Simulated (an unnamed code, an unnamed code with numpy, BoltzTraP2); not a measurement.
# TiO2 (Anatase): gap and masses at several levels of theory, part 2 of 2

Wanted: gap, extrema and masses of TiO2 (Anatase) under several levels of theory at one cell.

unnamed code; DFT PBEsol, scalar-relativistic, plane waves, PAW (the session's first sound run).

So far, gap (eV): step 3 (effective masses, PBEsol) 2.07; step 5 (PBE spin-orbit, other band count) 2.12; step 7 (BLYP) 2.12; step 9 (r2SCAN, cutoff 500 eV) 2.50.

### Step 11. Effective masses, PBE (continued)

Principal masses from central differences at 0.008 and 0.03 1/Å; none where several bands meet, where no mass tensor could be fitted or where the gap at the point is too small for a parabola. Band extrema:

| band | point | k1 | k2 | k3 | valleys in the zone | degeneracy | E - E_VBM (eV) | direct gap there (eV) | m1 (m_e) | m2 (m_e) | m3 (m_e) | DOS mass of one valley (m_e) | conductivity mass (m_e) | non-parabolicity (1/eV) |
| --- | --- | --- | --- | --- | --- | --- | --- | --- | --- | --- | --- | --- | --- | --- |
| conduction | Γ | 0 | 0 | 0 | 1 | 1 | 2.121 | 2.597 | 0.406 | 0.406 | 3.93 | 0.865 | 0.58 | - |
| valence | Γ-X 0.88 | 0 | 0 | 0.4383 | 4 | 1 | 0 | 3.252 | 0.933 | 1.71 | 2.23 | 1.53 | 1.43 | - |
| valence | M | -0.5 | -0.5 | -0.5 | 1 | 2 | -0.1262 | 2.605 | - | - | - | - | - | - |

The gap goes from 2.07 eV at the first level to 2.12 eV.

### Step 12. Ground state, LDA

The same cell under LDA, so that only the level of theory changes.

This step: DFT LDA, scalar-relativistic, plane waves, PAW (unnamed code).

The input, input.yaml:

```yaml
crystal:
  lattice:
    - [-1.8921, 1.8921, 4.7573]
    - [1.8921, -1.8921, 4.7573]
    - [1.8921, 1.8921, -4.7573]
  atoms:
    - { symbol: Ti, position: [0.0, 0.0, 0.0] }
    - { symbol: Ti, position: [0.75, 0.25, 0.5] }
    - { symbol: O, position: [0.2080370225, 0.2080370225, 0.0] }
    - { symbol: O, position: [0.9580370225, 0.4580370225, 0.5] }
    - { symbol: O, position: [0.5419629775, 0.0419629775, 0.5] }
    - { symbol: O, position: [0.7919629775, 0.7919629775, 0.0] }
kpoints:
  mp_grid: { grid: [10, 10, 10] }
hamiltonian:
  xc: lda
scf:
  occupations: { method: gaussian, width: 0.01 }
output:
  forces: true
  stress: true
  eigenvalues: true
  populations: true
```

Launch:

```sh
$ dft run input.yaml --threads 4 --pin off --max-ram 16384MiB --backend cpu --events-out ev --progress --plain --runs-dir out
```

The job ended after 3.8 s (4 threads of Arm Neoverse V2, shared host; peak memory 0.46 GiB; 14 s of CPU time).

This step gave:

| Item | Value |
| --- | --- |
| free energy | -7130.4215 eV |
| pressure | -6.695 GPa |
| energy per atom | -1188.4036 eV |
| gap on the ground-state mesh | 2.031 eV |
| direct gap on the ground-state mesh | 2.366 eV |

Against step 10 (now LDA), the gap on the ground-state mesh goes from 2.14 to 2.03 eV and the direct gap on the ground-state mesh goes from 2.46 eV to 2.37 eV.

### Step 13. Curvature at the band edges, LDA

Against step 11, at the same geometry, the functional changes.

input.yaml, the sections that differ from step 12:

```yaml
scf:
  occupations: { method: gaussian, width: 0.01 }
  n_extra_bands: 12
output:
  eigenvalues: true
  eigenstates:
    kpoints:
      - [0.0, 0.0, 0.0]
      - [-0.002409097, 0.002409097, 0.002409097]
      - [0.002409097, -0.002409097, 0.002409097]
      - [0.006057182, 0.006057182, -0.006057182]
      - [0.0, 0.0, 0.003406977]
      - [-0.003406977, 0.003406977, 0.0]
      - [0.002579586, 0.005986563, -0.002579586]
      - [-0.005986563, -0.002579586, 0.005986563]
      [... 151 more points cut here ...]
checkpoint:
  read: start.run
  write: ck
  compress: false
  write_wavefunctions: false
  write_every: 100000
# crystal, kpoints, hamiltonian: as in step 12
```

Run time: 5.6 s. Hardware: 4 threads; peak memory 0.47 GiB; 21 s of CPU time.

Numbers from this step:

```
gap                             : 2.014 eV
least direct gap at the extrema : 2.499 eV
```

Principal masses from central differences at 0.008 and 0.03 1/Å; none where several bands meet, where no mass tensor could be fitted or where the gap at the point is too small for a parabola. Band extrema:

| band | point | k1 | k2 | k3 | valleys in the zone | degeneracy | E - E_VBM (eV) | direct gap there (eV) | m1 (m_e) | m2 (m_e) | m3 (m_e) | DOS mass of one valley (m_e) | conductivity mass (m_e) | non-parabolicity (1/eV) |
| --- | --- | --- | --- | --- | --- | --- | --- | --- | --- | --- | --- | --- | --- | --- |
| conduction | Γ | 0 | 0 | 0 | 1 | 1 | 2.014 | 2.499 | 0.383 | 0.383 | 3.8 | 0.823 | 0.547 | - |
| valence | Γ-X 0.88 | 0 | 0 | 0.4381 | 4 | 1 | 0 | 3.181 | 0.883 | 1.67 | 2.19 | 1.48 | 1.37 | - |
| valence | M | -0.5 | -0.5 | -0.5 | 1 | 2 | -0.1296 | 2.514 | - | - | - | - | - | - |

The gap goes from 2.07 eV at the first level to 2.01 eV.

### Step 14. The levels side by side

This step: a comparison of the levels above (unnamed code with numpy post-processing).

Conductivity masses. Electrons: from the curvature at the edge. Holes: from the curvature at the edge. CPU times add up the ground-state, band and mass runs of each level on shared hosts; where the first level's ground state is a relaxation, they do not compare like with like.

| level | gap (eV) | VBM | CBM | electron conductivity mass (mₑ) | hole conductivity mass (mₑ) | CPU (s) |
| --- | --- | --- | --- | --- | --- | --- |
| PBEsol, PAW | 2.074 | Γ–X at 0.88 | Γ | 0.559 | 1.39 | 100 |
| PBE, spin-orbit coupling, PAW | 2.122 | Γ–X at 0.88 | Γ | 0.58 | 1.43 | 1283 |
| BLYP, PAW | 2.119 | Γ–X at 0.88 | Γ | 0.592 | 1.44 | 84 |
| r2SCAN, PAW | 2.502 | Γ–X at 0.88 | Γ | 0.615 | 1.45 | 192 |
| PBE, PAW | 2.121 | Γ–X at 0.88 | Γ | 0.58 | 1.43 | 84 |
| LDA, PAW | 2.014 | Γ–X at 0.88 | Γ | 0.547 | 1.37 | 83 |

### Step 15. Summary of results

```yaml
pbesol_paw: gap 2.07 eV, Γ–X at 0.88 to Γ, electron conductivity mass 0.559 mₑ
pbe_spin_orbit_coupling_paw: gap 2.12 eV, Γ–X at 0.88 to Γ, electron conductivity mass 0.58 mₑ
blyp_paw: gap 2.12 eV, Γ–X at 0.88 to Γ, electron conductivity mass 0.592 mₑ
r2scan_paw: gap 2.50 eV, Γ–X at 0.88 to Γ, electron conductivity mass 0.615 mₑ
pbe_paw: gap 2.12 eV, Γ–X at 0.88 to Γ, electron conductivity mass 0.58 mₑ
lda_paw: gap 2.01 eV, Γ–X at 0.88 to Γ, electron conductivity mass 0.547 mₑ
```

The electron mass stays between 0.547 and 0.615 mₑ. At the common cell the levels leave pressures from -6.7 to 10.2 GPa; each relaxed on its own would give another gap. Spin–orbit coupling changes the gap by 0.00 eV. Every level here is semilocal, and such functionals tend to give gaps that are too small, so their spread is no measure of the error. All levels share one cell, so the differences come from the level of theory, with the cutoffs and files that go with it.

Computed beside measured:

| quantity | measured | PBEsol | PBE spin-orbit | BLYP | r2SCAN | PBE | LDA |
| --- | --- | --- | --- | --- | --- | --- | --- |
| band gap (least gap) (eV) | 3.261 | 2.07 (-1.19 eV) | 2.12 (-1.14 eV) | 2.12 (-1.14 eV) | 2.50 (-0.76 eV) | 2.12 (-1.14 eV) | 2.01 (-1.25 eV) |

Cost of the run behind each value, in core time: PBEsol 22 s, PBE spin-orbit 5.8 min, BLYP 23 s, r2SCAN 49 s, PBE 23 s, LDA 22 s.

Measured values from pmc:11477903 (2024).

Verdict: For the band gap, of the levels listed nearest comes r2SCAN (-0.76 eV, a clear miss) and farthest LDA (-1.25 eV, a clear miss). Local and semilocal functionals usually give gaps below the measured ones. An optical gap can lie under the band gap by the exciton's binding. Zero-point and thermal motion shift the measured gap.

[Launcher and loader lines and one remark on files are left out of these logs.]

[Logs are printed without paths, hosts, clocks, repeated set-up lines and the standing remarks that a program may print on its own settings, such as how far it seeks lower states.]

[Hosts, paths, dates, database ids (printed as entryN), source tags and the programs' standing remarks are cut or masked in the printed files.]
